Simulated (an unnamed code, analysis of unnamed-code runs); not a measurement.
# V_Si (site 1) in monolayer SiAs2: energy, spin and levels, part 2 of 3

We look for the structure, spin, formation energy and gap states of neutral V_Si (site 1) in monolayer SiAs2. Model: a cell of 36 host atoms with 1 Si taken out.

unnamed code; plane-wave PAW DFT, PBEsol; supercells relaxed in a periodic cell with vacuum, the primitive cell and the final single points with the Coulomb interaction cut along the normal.

So far. Step 4 (Band edges against the vacuum level): The band edges were searched for over the zone, on the density of this mesh. The valence top lies 5.13 eV and the conduction bottom 3.89 eV below the vacuum level: a gap of 1.24 eV.

## (5) Relaxing the neutral defect

Level of this step: plane-wave PAW DFT, PBEsol, fully periodic cell with vacuum; relaxation of a defect in a monolayer at fixed charge, a uniform background where charged (unnamed code).

Atoms start from random displacements, so no symmetry is imposed. The relaxation runs in a plain periodic cell, 20 Å high against 39 Å with the cut-off, with 14 Å between the perfect sheet and its image; that is cheaper, but a defect with a dipole feels the field of its images there. Several total moments are run in turn (0 without spin polarisation, the others held), because an open shell can settle in more than one spin state.

File q0.relax/input.yaml:

```yaml
crystal:
  lattice:
    - [10.90578292, 0.0, 0.0]
    - [0.0, 10.16096877, 0.0]
    - [0.0, 0.0, 20.0]
  atoms:
    - { symbol: Si, position: [0.0, 0.00334952, 0.48397619] }
    - { symbol: Si, position: [0.33333333, 0.50334952, 0.51602381] }
    - { symbol: Si, position: [0.16666667, 0.21869367, 0.57306222] }
    - { symbol: Si, position: [0.16666667, 0.71869367, 0.42693778] }
    - { symbol: As, position: [0.33333333, 0.90806385, 0.59556654] }
    - { symbol: As, position: [0.33333333, 0.40806385, 0.40443346] }
    - { symbol: As, position: [0.16666667, 0.03735096, 0.64807427] }
    - { symbol: As, position: [0.16666667, 0.53735096, 0.35192573] }
    - { symbol: As, position: [0.33333333, 0.85295079, 0.39269209] }
    - { symbol: As, position: [0.33333333, 0.35295079, 0.60730791] }
    - { symbol: As, position: [0.16666667, 0.1480439, 0.46042399] }
    - { symbol: As, position: [0.16666667, 0.6480439, 0.53957601] }
    - { symbol: Si, position: [0.33333333, 0.00334952, 0.48397619] }
    - { symbol: Si, position: [0.5, 0.21869367, 0.57306222] }
    - { symbol: Si, position: [0.5, 0.71869367, 0.42693778] }
    - { symbol: As, position: [0.66666667, 0.90806385, 0.59556654] }
    - { symbol: As, position: [0.66666667, 0.40806385, 0.40443346] }
    - { symbol: As, position: [0.5, 0.03735096, 0.64807427] }
    - { symbol: As, position: [0.5, 0.53735096, 0.35192573] }
    - { symbol: As, position: [0.66666667, 0.85295079, 0.39269209] }
    - { symbol: As, position: [0.66666667, 0.35295079, 0.60730791] }
    - { symbol: As, position: [0.5, 0.1480439, 0.46042399] }
    - { symbol: As, position: [0.5, 0.6480439, 0.53957601] }
    - { symbol: Si, position: [0.66666667, 0.00334952, 0.48397619] }
    - { symbol: Si, position: [1.0, 0.50334952, 0.51602381] }
    - { symbol: Si, position: [0.83333333, 0.21869367, 0.57306222] }
    - { symbol: Si, position: [0.83333333, 0.71869367, 0.42693778] }
    - { symbol: As, position: [1.0, 0.90806385, 0.59556654] }
    - { symbol: As, position: [1.0, 0.40806385, 0.40443346] }
    - { symbol: As, position: [0.83333333, 0.03735096, 0.64807427] }
    - { symbol: As, position: [0.83333333, 0.53735096, 0.35192573] }
    - { symbol: As, position: [1.0, 0.85295079, 0.39269209] }
    - { symbol: As, position: [1.0, 0.35295079, 0.60730791] }
    - { symbol: As, position: [0.83333333, 0.1480439, 0.46042399] }
    - { symbol: As, position: [0.83333333, 0.6480439, 0.53957601] }
basis:
  ecutwfc: 420
  xc_grid: 2
hamiltonian:
  xc: pbesol
kpoints:
  mp_grid: { grid: [2, 2, 1] }
scf:
  occupations: { method: fixed }
  max_iter: 100
output:
  forces: true
relax:
  f_tol: 0.02
  max_steps: 80
  random_displacement: { amplitude: 0.05, seed: 4442 }
```

Launch:

```console
> dft run input.yaml --threads 4 --pin off --max-ram 10362MiB --backend cpu --events-out ev --progress --plain --runs-dir out
```

Numbers of over 12 decimals in the logs are rounded to 6 here.

The log of the run:

```text
[...]
Crystal: 35 atoms, lattice volume = 2216.266 Å³
Basis set: ecut = 420 eV, 43207 PW (Γ), exchange–correlation on 150×144×270 points (8 copies of the dense FFT grid, shifted against one another)
Bands: 243, of which v1, the nominal top of the filled ones, is band 202 counted from 1 (201 counted from 0)
Symmetry: 1 space group operations
k-points: 4
[...]
SCF iter   1: F=—  HF=-122346.262066 eV  |F-HF|=—  |Δ(HF+E_count)|=         —  Δρ=4.83e-3  dr2=2.35e0  ethr=1.77e-3  ⟨swp⟩=5.5  Hψ=3044  notcnv=0  defer=156
[...]
SCF iter  15: F=-122346.115711 eV  HF=-122346.115714 eV  |F-HF|=3.01e-6  |Δ(HF+E_count)|=   3.64e-7  Δρ=6.11e-6  dr2=3.55e-6  ethr=2.48e-9  ⟨swp⟩=3.0  Hψ=2436  notcnv=0
SCF 1 converged in 15 iterations: F = -122346.115711 eV  dr2 = 3.55e-6
[...]
relax step   1: F+E_penalty+E_count = -122346.11571078 eV  Δ(F+E_penalty+E_count) = +0.000e0 eV  max|allowed force component| = 1.109e0 eV/Å  Δτ_max = 0.0000 Å  (15 SCF iters, dr2 threshold 1.00e-5 eV, accepted)
[...]
relax step   2: F+E_penalty+E_count = -122346.79027269 eV  Δ(F+E_penalty+E_count) = -6.746e-1 eV  max|allowed force component| = 5.260e-1 eV/Å  Δτ_max = 0.1990 Å  (8 SCF iters, dr2 threshold 7.69e-5 eV, accepted)
relax step   3: F+E_penalty+E_count = -122347.01759224 eV  Δ(F+E_penalty+E_count) = -2.273e-1 eV  max|allowed force component| = 4.399e-1 eV/Å  Δτ_max = 0.1953 Å  (8 SCF iters, dr2 threshold 1.73e-5 eV, accepted)
relax step   4: F+E_penalty+E_count = -122347.23834509 eV  Δ(F+E_penalty+E_count) = -2.208e-1 eV  max|allowed force component| = 4.054e-1 eV/Å  Δτ_max = 0.1974 Å  (7 SCF iters, dr2 threshold 4.35e-5 eV, accepted)
relax step   5: F+E_penalty+E_count = -122347.52742772 eV  Δ(F+E_penalty+E_count) = -2.891e-1 eV  max|allowed force component| = 4.823e-1 eV/Å  Δτ_max = 0.1976 Å  (6 SCF iters, dr2 threshold 1.00e-4 eV, accepted)
relax step   6: F+E_penalty+E_count = -122347.74035923 eV  Δ(F+E_penalty+E_count) = -2.129e-1 eV  max|allowed force component| = 5.214e-1 eV/Å  Δτ_max = 0.1944 Å  (6 SCF iters, dr2 threshold 1.00e-4 eV, accepted)
relax step   7: F+E_penalty+E_count = -122347.82866480 eV  Δ(F+E_penalty+E_count) = -8.831e-2 eV  max|allowed force component| = 2.912e-1 eV/Å  Δτ_max = 0.1911 Å  (6 SCF iters, dr2 threshold 1.00e-4 eV, accepted)
relax step   8: F+E_penalty+E_count = -122347.85510905 eV  Δ(F+E_penalty+E_count) = -2.644e-2 eV  max|allowed force component| = 1.422e-1 eV/Å  Δτ_max = 0.0790 Å  (7 SCF iters, dr2 threshold 2.64e-5 eV, accepted)
relax step   9: F+E_penalty+E_count = -122347.85085139 eV  Δ(F+E_penalty+E_count) = +4.258e-3 eV  max|allowed force component| = 2.871e-1 eV/Å  Δτ_max = 0.1911 Å  (8 SCF iters, dr2 threshold 4.82e-6 eV, rejected (line search))
relax step  10: F+E_penalty+E_count = -122347.88197571 eV  Δ(F+E_penalty+E_count) = -2.687e-2 eV  max|allowed force component| = 7.334e-2 eV/Å  Δτ_max = 0.0938 Å  (9 SCF iters, accepted)
relax step  11: F+E_penalty+E_count = -122347.89324517 eV  Δ(F+E_penalty+E_count) = -1.127e-2 eV  max|allowed force component| = 8.871e-2 eV/Å  Δτ_max = 0.0980 Å  (8 SCF iters, dr2 threshold 1.28e-6 eV, accepted)
relax step  12: F+E_penalty+E_count = -122347.89832445 eV  Δ(F+E_penalty+E_count) = -5.079e-3 eV  max|allowed force component| = 1.109e-1 eV/Å  Δτ_max = 0.1418 Å  (8 SCF iters, dr2 threshold 2.09e-6 eV, accepted)
relax step  13: F+E_penalty+E_count = -122347.88220516 eV  Δ(F+E_penalty+E_count) = +1.612e-2 eV  max|allowed force component| = 2.430e-1 eV/Å  Δτ_max = 0.1630 Å  (7 SCF iters, dr2 threshold 1.23e-5 eV, rejected (line search))
relax step  14: F+E_penalty+E_count = -122347.91238978 eV  Δ(F+E_penalty+E_count) = -1.407e-2 eV  max|allowed force component| = 2.624e-2 eV/Å  Δτ_max = 0.0725 Å  (9 SCF iters, accepted)
relax step  15: F+E_penalty+E_count = -122347.91303909 eV  Δ(F+E_penalty+E_count) = -6.493e-4 eV  max|allowed force component| = 4.037e-2 eV/Å  Δτ_max = 0.0202 Å  (7 SCF iters, accepted)
[...]
relax step  16: F+E_penalty+E_count = -122347.91386387 eV  Δ(F+E_penalty+E_count) = -8.248e-4 eV  max|allowed force component| = 1.534e-2 eV/Å  Δτ_max = 0.0078 Å  (7 SCF iters, accepted)
[...]
the band table was solved once a step of the walk had ended and its energy, with any forces and stress, was formed, with the checks that follow a solve (4311 applications of the Hamiltonian). They found nothing against the state; [...]
SCF converged after 7 iterations
Free energy (F): -122347.913864 eV
[...]
Internal energy: -122347.913864 eV  (E = F + TS)
E sigma→0 (E₀):  -122347.913864 eV
Fermi energy:    -0.410586 eV
[...]
--- Forces (eV/Å), atoms counted from 1 ---
  atom   1  Si     0.00271553     0.00179966     0.00245537
  atom   2  Si    -0.00510178    -0.00110035     0.00011586
  atom   3  Si    -0.00057839    -0.00269326    -0.00046887
  atom   4  Si     0.00227044     0.00337735     0.00311543
  atom   5  As     0.00238861     0.00302638     0.00489367
  atom   6  As    -0.00045242    -0.00182551    -0.00123324
  atom   7  As    -0.00083800    -0.00390991     0.00531984
  atom   8  As     0.00502616     0.00226651    -0.00065033
  atom   9  As     0.00036926    -0.00021755    -0.00009196
  atom  10  As     0.00205024     0.00202005     0.00151398
  atom  11  As     0.00056717     0.00111877     0.00182748
  atom  12  As    -0.00257638    -0.00192424     0.00134338
  atom  13  Si     0.00067635    -0.00587591    -0.00143682
  atom  14  Si    -0.00771216    -0.00472403    -0.00595103
  atom  15  Si     0.00114765     0.00629535     0.00282939
  atom  16  As     0.00244328     0.00687254    -0.00019581
  atom  17  As    -0.00006214     0.00159070    -0.01533550
  atom  18  As    -0.00124039    -0.00104977     0.00331380
  atom  19  As    -0.00540511    -0.00461271    -0.00447814
  atom  20  As    -0.00292267     0.00318544     0.00013121
  atom  21  As     0.00578238     0.00692223     0.00013641
  atom  22  As    -0.00336913    -0.00452222    -0.00113408
  atom  23  As     0.00680425     0.00383250    -0.00161336
  atom  24  Si    -0.00359662    -0.00421528    -0.00326729
[...]
atom  28  As    -0.00393709     0.00202690    -0.00277787
  atom  29  As    -0.00201694    -0.00679378    -0.00331878
  atom  30  As     0.00294981    -0.00245371     0.00073616
  atom  31  As     0.00315607     0.00860930     0.01215387
  atom  32  As     0.00098624    -0.00251631    -0.00030232
  atom  33  As     0.00092259     0.00102316    -0.00121513
  atom  34  As     0.00180437    -0.00192213    -0.00074186
  atom  35  As     0.00017106    -0.00217224     0.00435121
  max |Σ_I F_I| component: 3.16e-5 eV/Å
--- Band table (eV) ---
[...]
[... further k-points left out ...]
--- Relaxed structure (16 steps of the walk, 14 accepted, 0 SCFs on fresh bases) ---
  F+E_penalty+E_count = -122347.91386387 eV   max|allowed force component| = 1.534e-2 eV/Å
  atoms:
    - { symbol: Si, position: [-0.000952, 0.005397, 0.476316] }
    - { symbol: Si, position: [0.320513, 0.519476, 0.528926] }
    - { symbol: Si, position: [0.167673, 0.211654, 0.570959] }
    - { symbol: Si, position: [0.163546, 0.719359, 0.428021] }
    - { symbol: As, position: [0.347127, 0.904871, 0.580014] }
    - { symbol: As, position: [0.339836, 0.415286, 0.421924] }
    - { symbol: As, position: [0.166040, 0.015282, 0.640095] }
    - { symbol: As, position: [0.180547, 0.535207, 0.356334] }
    - { symbol: As, position: [0.334157, 0.843167, 0.388703] }
    - { symbol: As, position: [0.331331, 0.345947, 0.610582] }
    - { symbol: As, position: [0.167737, 0.150169, 0.456443] }
    - { symbol: As, position: [0.142868, 0.655805, 0.542530] }
    - { symbol: Si, position: [0.338456, 0.008495, 0.471236] }
    - { symbol: Si, position: [0.503171, 0.224717, 0.568929] }
    - { symbol: Si, position: [0.498652, 0.726155, 0.438775] }
    - { symbol: As, position: [0.671616, 0.914024, 0.589555] }
    - { symbol: As, position: [0.699593, 0.441048, 0.445556] }
    - { symbol: As, position: [0.501401, 0.035892, 0.641334] }
    - { symbol: As, position: [0.524222, 0.531751, 0.377435] }
    - { symbol: As, position: [0.662901, 0.848922, 0.391809] }
    - { symbol: As, position: [0.664131, 0.357987, 0.603382] }
    - { symbol: As, position: [0.504963, 0.154473, 0.454920] }
    - { symbol: As, position: [0.478167, 0.677197, 0.555896] }
    - { symbol: Si, position: [0.671623, 0.008679, 0.478545] }
    - { symbol: Si, position: [0.986147, 0.499864, 0.514416] }
    - { symbol: Si, position: [0.826956, 0.224287, 0.568982] }
    - { symbol: Si, position: [0.833785, 0.712042, 0.419881] }
    - { symbol: As, position: [0.992116, 0.906391, 0.586081] }
    - { symbol: As, position: [1.007912, 0.407284, 0.403123] }
    - { symbol: As, position: [0.834359, 0.043265, 0.643522] }
    - { symbol: As, position: [0.833332, 0.523481, 0.349164] }
    - { symbol: As, position: [0.999311, 0.850151, 0.387390] }
    - { symbol: As, position: [0.999408, 0.347141, 0.605232] }
    - { symbol: As, position: [0.836128, 0.154619, 0.455138] }
    - { symbol: As, position: [0.789928, 0.609562, 0.525439] }
```

Run time: 6.4 min. Hardware: 4 threads of Intel Xeon 6975P-C (Granite Rapids), shared host; peak memory 8.7 GiB.

In the next tables energies count from the displaced start, and moves from the positions in the input.

The steps of the relaxation:

```csv
step,energy less that of the first step (eV),largest force component (eV/Å)
1,0.0000,1.1092
2,-0.6746,0.5260
3,-0.9019,0.4399
4,-1.1226,0.4054
5,-1.4117,0.4823
6,-1.6246,0.5214
7,-1.7130,0.2912
8,-1.7394,0.1422
9,-1.7351,0.2871
10,-1.7663,0.0733
11,-1.7775,0.0887
12,-1.7826,0.1109
13,-1.7665,0.2430
14,-1.7967,0.0262
15,-1.7973,0.0404
16,-1.7982,0.0153
```

Relaxation steps 9, 13 were tried and not accepted.

The atoms that moved most (Å, from the sites as typed, ahead of the random displacement, the mean shift of all atoms taken out):

```csv
atom,dx,dy,dz,length
As17,0.364,0.329,0.827,0.961
As35,-0.469,-0.397,-0.279,0.675
As19,0.269,-0.063,0.514,0.584
As23,-0.234,0.290,0.331,0.498
As6,0.075,0.067,0.354,0.368
As5,0.155,-0.039,-0.307,0.346
Si2,-0.135,0.158,0.262,0.335
As7,-0.002,-0.231,-0.155,0.278
```

Final coordinates:

```xyz
35
Lattice="10.9058 0.0000 0.0000 0.0000 10.1610 0.0000 0.0000 0.0000 20.0000" Properties=species:S:1:pos:R:3
Si   -0.0104    0.0548    9.5263
Si    3.4954    5.2784   10.5785
Si    1.8286    2.1506   11.4192
Si    1.7836    7.3094    8.5604
As    3.7857    9.1944   11.6003
As    3.7062    4.2197    8.4385
As    1.8108    0.1553   12.8019
As    1.9690    5.4382    7.1267
As    3.6442    8.5674    7.7741
As    3.6134    3.5152   12.2116
As    1.8293    1.5259    9.1289
As    1.5581    6.6636   10.8506
Si    3.6911    0.0863    9.4247
Si    5.4875    2.2833   11.3786
Si    5.4382    7.3784    8.7755
As    7.3245    9.2874   11.7911
As    7.6296    4.4815    8.9111
As    5.4682    0.3647   12.8267
As    5.7171    5.4031    7.5487
As    7.2295    8.6259    7.8362
As    7.2429    3.6375   12.0676
As    5.5070    1.5696    9.0984
As    5.2148    6.8810   11.1179
Si    7.3246    0.0882    9.5709
Si   10.7547    5.0791   10.2883
Si    9.0186    2.2790   11.3796
Si    9.0931    7.2350    8.3976
As   10.8198    9.2098   11.7216
As   10.9921    4.1384    8.0625
As    9.0993    0.4396   12.8704
As    9.0881    5.3191    6.9833
As   10.8983    8.6384    7.7478
As   10.8993    3.5273   12.1046
As    9.1186    1.5711    9.1028
As    8.6148    6.1937   10.5088
```

Neighbours of the ideal centre at the end:

```csv
atom,distance (Å)
As17,1.586
As35,1.734
As21,2.288
As23,2.825
As19,3.191
Si15,3.297
Si27,3.393
Si25,3.485
Si26,3.495
Si14,3.509
```

Among the atoms that came to bonding distance: As35–As17 2.54 Å (from 4.07).

All neutral relaxations:

```csv
moment (μB),filling,outcome,structures computed,largest displacement from the input (Å),added thickness (Å),time
0,fixed,converged,16,0.96,-0.04,6.4 min
2,smeared,timeout,10,-,-,13 min
```

With the common shift of the atoms taken out, the largest displacement is 0.96 Å, and the sheet with its defect is -0.04 Å thicker than the perfect one.

[end of part 2 of 3]

[Logs are printed without paths, hosts, clocks, repeated set-up lines and the standing remarks that a program may print on its own settings, such as how far it seeks lower states.]

[Hosts, paths, dates, database ids (printed as entryN), source tags and the programs' standing remarks are cut or masked in the printed files.]

[Maps of the electrostatic potential energy from the unnamed code leave out the sawtooth potential of an applied field or a dipole correction, so their vacuum need not be flat.]
